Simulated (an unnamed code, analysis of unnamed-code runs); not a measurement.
# Se_As under the (001) surface of Li3As: energy against depth, part 2 of 2

Question: does neutral Se_As prefer the (001) surface of Li3As or the inside, and by how much? The same defect is put at one site in each of several layers from the top towards the middle of one slab. Model: a cell of 64 host atoms with 1 As taken out and 1 Se put in.

unnamed code; plane-wave PAW DFT, PBEsol and LDA; a slab with vacuum, neutral defects.

So far. Step 5 (Energies and states): Under PBEsol, periodic cell with vacuum at the first k-point of a 2×2×1 Γ-centred mesh, the highest filled state is spin up, spread over 22 of 64 atoms, and the lowest empty one, 0.27 eV above it, is spin down, spread over 27 of 64 atoms.

### 5. Energies and states (continued)

Spin density in the ca plane at fractional y = 0.333, through the centre, with atoms of Li and As and Se within 0.45 Å of it.

Values in units of 1e-3 e/Å³, 12 rows by 16 columns, each cell a mean:
```
 0.1  0.2  1.3  1.9 -0.1  1.2  4.2  3.4  0.8  0.6  0.4  0.1  0.0  0.0  0.0  0.0
 0.0  0.2  0.5  0.5 -0.3  0.8  2.9  3.2  0.9  0.0  0.1  0.0  0.0  0.0  0.0  0.0
-0.2  0.0  0.1  0.0 -0.2  0.1  0.8  0.9 -0.6 -0.5 -0.1  0.0  0.0  0.0  0.0  0.0
 0.0  0.1  0.0  0.2 -0.1  0.1 -0.1 -1.5  0.1 -0.2 -0.1  0.0  0.0  0.0  0.0  0.0
-0.1  0.0  0.0  0.1 -0.2  0.1  0.1 -1.0 -0.5 -0.4 -0.1  0.0  0.0  0.0  0.0  0.0
-0.1  0.0  0.2  0.0 -0.2  0.3  1.3  1.5 -0.2 -0.4 -0.1  0.0  0.0  0.0  0.0  0.0
 0.0  0.2  0.7  0.8 -0.2  1.0  3.4  3.6  1.0  0.2  0.1  0.0  0.0  0.0  0.0  0.0
 0.1  0.2  1.4  2.1  0.0  1.1  4.1  3.0  0.6  0.7  0.5  0.1  0.0  0.0  0.0  0.0
 0.2  0.1  1.2  2.3  0.4  0.7  2.7  1.0  0.9  1.2  0.8  0.2  0.0  0.0  0.0  0.0
 0.2  0.7  0.5  1.2  0.7  0.5  0.6  2.2  3.3  1.3  1.1  0.2  0.0  0.0  0.0  0.0
 0.2  0.6  0.7  1.4  0.7  0.5  1.1  1.6  3.5  1.3  1.1  0.2  0.0  0.0  0.0  0.0
 0.2  0.1  1.3  2.4  0.3  0.8  3.1  1.3  0.4  1.1  0.8  0.2  0.0  0.0  0.0  0.0
```
Columns run along c (16.0 Å, from fractional 0.41 to 1.00 of the cell), rows up along a (8.7 Å). Atoms in or near the plane, at fractional coordinates: Li at (0.53, 0.17), Li at (0.62, 0.17), As at (0.43, 0.17), Se at (0.73, 0.17), Li at (0.52, 0.66), Li at (0.62, 0.67), As at (0.43, 0.67), As at (0.72, 0.67).

Electrostatic potential energy in the ca plane at fractional y = 0.333, through the centre, with atoms of Li and As and Se within 0.45 Å of it. With pseudopotentials it is smooth inside the atoms' cores, unlike the true potential.

Ten even steps from '0' (-18 eV) to '9' (5 eV), each cell a mean:
```
99999999999888999999999988899999999999999999
99999999999888999999988888889999999999999999
99999999999888999999999999899999999999999999
99999999999999999999999999999999999999999999
76689998889999988999986678999999999999999999
32247987557898755799842226999999999999999999
48735873004887300488617843899999999999999999
69943871002786100388529972799999999999999999
38725883004887300588617843899999999999999999
32248987668998766899852236999999999999999999
87789999889999988999987789999999999999999999
99999999999999999999999999999999999999999999
99999999999888999999999998899999999999999999
99999999999888999999988888889999999999999999
99999999999888999999999988899999999999999999
98899999999999999999998888999999999999999999
53468998778999877889985335899999999999999999
25426986225898631478850110599999999999999999
59943872001788400068831441289999999999999999
59943883002788400168831441389999999999999999
24426986336898732579861111599999999999999999
64479998888999887889986336899999999999999999
98999999999999999999998888999999999999999999
```
Columns run along c (16.0 Å, from fractional 0.41 to 1.00 of the cell; values clipped at the 3rd and 97th percentile), rows up along a (8.7 Å). Atoms in or near the plane, at fractional coordinates: Li at (0.53, 0.17), Li at (0.62, 0.17), As at (0.43, 0.17), Se at (0.73, 0.17), Li at (0.52, 0.66), Li at (0.62, 0.67), As at (0.43, 0.67), As at (0.72, 0.67).

Valence density in the ca plane at fractional y = 0.333, through the centre, with atoms of Li and As and Se within 0.45 Å of it. It is the smooth field of the valence electrons, not physical close to the nuclei.

Values in e/Å³, 12 rows by 16 columns, each cell a mean:
```
 0  0  0  0  0  0  0  0  0  0  0  0  0  0  0  0
 0  0  0  0  0  0  0  0  0  0  0  0  0  0  0  0
 1  0  0  0  0  0  0  0  1  0  0  0  0  0  0  0
11  2  1  2  0  2  0  1 12  1  0  0  0  0  0  0
 7  1  0  1  0  1  0  1  7  0  0  0  0  0  0  0
 0  0  0  0  0  0  0  0  0  0  0  0  0  0  0  0
 0  0  0  0  0  0  0  0  0  0  0  0  0  0  0  0
 0  0  0  0  0  0  0  0  0  0  0  0  0  0  0  0
 1  0  0  0  0  0  0  0  1  0  0  0  0  0  0  0
11  2  0  3  0  2  1  0 12  2  0  0  0  0  0  0
 7  1  0  1  0  1  1  0  7  2  0  0  0  0  0  0
 0  0  0  0  0  0  0  0  0  0  0  0  0  0  0  0
```
Columns run along c (16.0 Å, from fractional 0.41 to 1.00 of the cell), rows up along a (8.7 Å). Atoms in or near the plane, at fractional coordinates: Li at (0.53, 0.17), Li at (0.62, 0.17), As at (0.43, 0.17), Se at (0.73, 0.17), Li at (0.52, 0.66), Li at (0.62, 0.67), As at (0.43, 0.67), As at (0.72, 0.67).

Against the clean slab and As (grey arsenic (A7)) and Se (trigonal (grey) selenium):

| layer | depth (Å) | total moment (μB) | formation energy (eV) | against the deepest layer (eV) |
| --- | --- | --- | --- | --- |
| 1 | 1.11 | 1 | -0.35 | -0.07 |
| 2 | 5.03 | 1 | -0.28 | 0.00 |

### 6. The same structures under LDA

LDA on the same structures tests whether the order of the layers belongs to the functional.

Contents of layer1_M1.point.lda/input.yaml:

```yaml
crystal:
  lattice:
    - [8.682942, 0.0, 0.0]
    - [-4.341472, 7.51965, 0.0]
    - [0.0, 0.0, 27.0]
  atoms:
    - { symbol: Li, position: [-0.00014719, 0.00138291, 0.28883789] }
    - { symbol: Li, position: [-7.369e-05, 0.00146344, 0.4278468] }
[... 5 atom lines left out ...]
    - { symbol: Li, position: [0.00254973, 0.00663457, 0.70337491] }
[... 2 atom lines left out ...]
    - { symbol: Li, position: [0.16637604, 0.33492481, 0.62312198] }
    - { symbol: Li, position: [0.32938902, 0.1715164, 0.75660364] }
[... 3 atom lines left out ...]
    - { symbol: Se, position: [0.16632497, 0.33470423, 0.72715379] }
[... 7 atom lines left out ...]
    - { symbol: Li, position: [0.00248048, 0.49873566, 0.70352212] }
[... 31 atom lines left out ...]
    - { symbol: Li, position: [0.49456075, 0.4986915, 0.70349855] }
[... 7 atom lines left out ...]
    - { symbol: As, position: [0.66677937, 0.83456097, 0.71701503] }
basis:
  ecutwfc: 420
  xc_grid: 2
hamiltonian:
  xc: lda
kpoints:
  mp_grid: { grid: [2, 2, 1] }
magnetization:
  spin_polarized: true
  initial_magnetization: 1
  spin_locking: { lock_magnetization: hard }
scf:
  occupations: { method: fermi_dirac, width: 0.01 }
  max_iter: 80
output:
  forces: true
  eigenvalues: true
  eigenstates: { localisation: true }
  populations: true
checkpoint:
  write: "../layer1_M1.point.lda.run"
  compress: false
  write_wavefunctions: false
  write_every: 100000
```

On the command line:

```bash
dft run input.yaml --threads 8 --pin off --max-ram 18841MiB --backend cpu --events-out ev --progress --plain --runs-dir out
```

Elapsed: 68 s, on 8 threads of Intel Xeon Platinum 8259CL at 2.50GHz (Skylake/Cascade Lake), shared host; peak memory 13 GiB; 8.3 min of CPU time.

Against the clean slab and As (grey arsenic (A7)) and Se (trigonal (grey) selenium):

| layer | depth (Å) | total moment (μB) | formation energy (eV) | against the deepest layer (eV) |
| --- | --- | --- | --- | --- |
| 1 | 1.11 | 1 | -0.30 | -0.06 |
| 2 | 5.03 | 1 | -0.24 | 0.00 |

The highest layer obtained now stands −0.06 eV from the deepest, against −0.07 eV before.

### 7. Summary of results

| Property | Result |
| --- | --- |
| highest less deepest of the layers obtained (PBEsol) | -0.07 eV |
| layer of the lowest energy (PBEsol) | 1 |
| highest less deepest of the layers obtained (LDA) | -0.06 eV |
| layer of the lowest energy (LDA) | 1 |

Under PBEsol Se_As is 0.07 eV lower in layer 1 than in layer 2, 5.0 Å down, so it segregates to the surface. The functionals give the same layer as lowest. The clean slab's gap at this sampling is 1.39 eV. Limits: neutral states alone; one site a layer, which need not be the same crystallographic site in every layer, at most four layers; one defect on one side of the slab, 8.7 Å from its images and with no dipole correction; the deepest layer of so thin a slab is not yet bulk, and the thickness was not varied; the in-plane lattice is the database's, not relaxed here; no adsorbates, no temperature.

[Logs are printed without paths, hosts, clocks, repeated set-up lines and the standing remarks that a program may print on its own settings, such as how far it seeks lower states.]

[Hosts, paths, dates, database ids (printed as entryN), source tags and the programs' standing remarks are cut or masked in the printed files.]

[Maps of the electrostatic potential energy from the unnamed code leave out the sawtooth potential of an applied field or a dipole correction, so their vacuum need not be flat.]
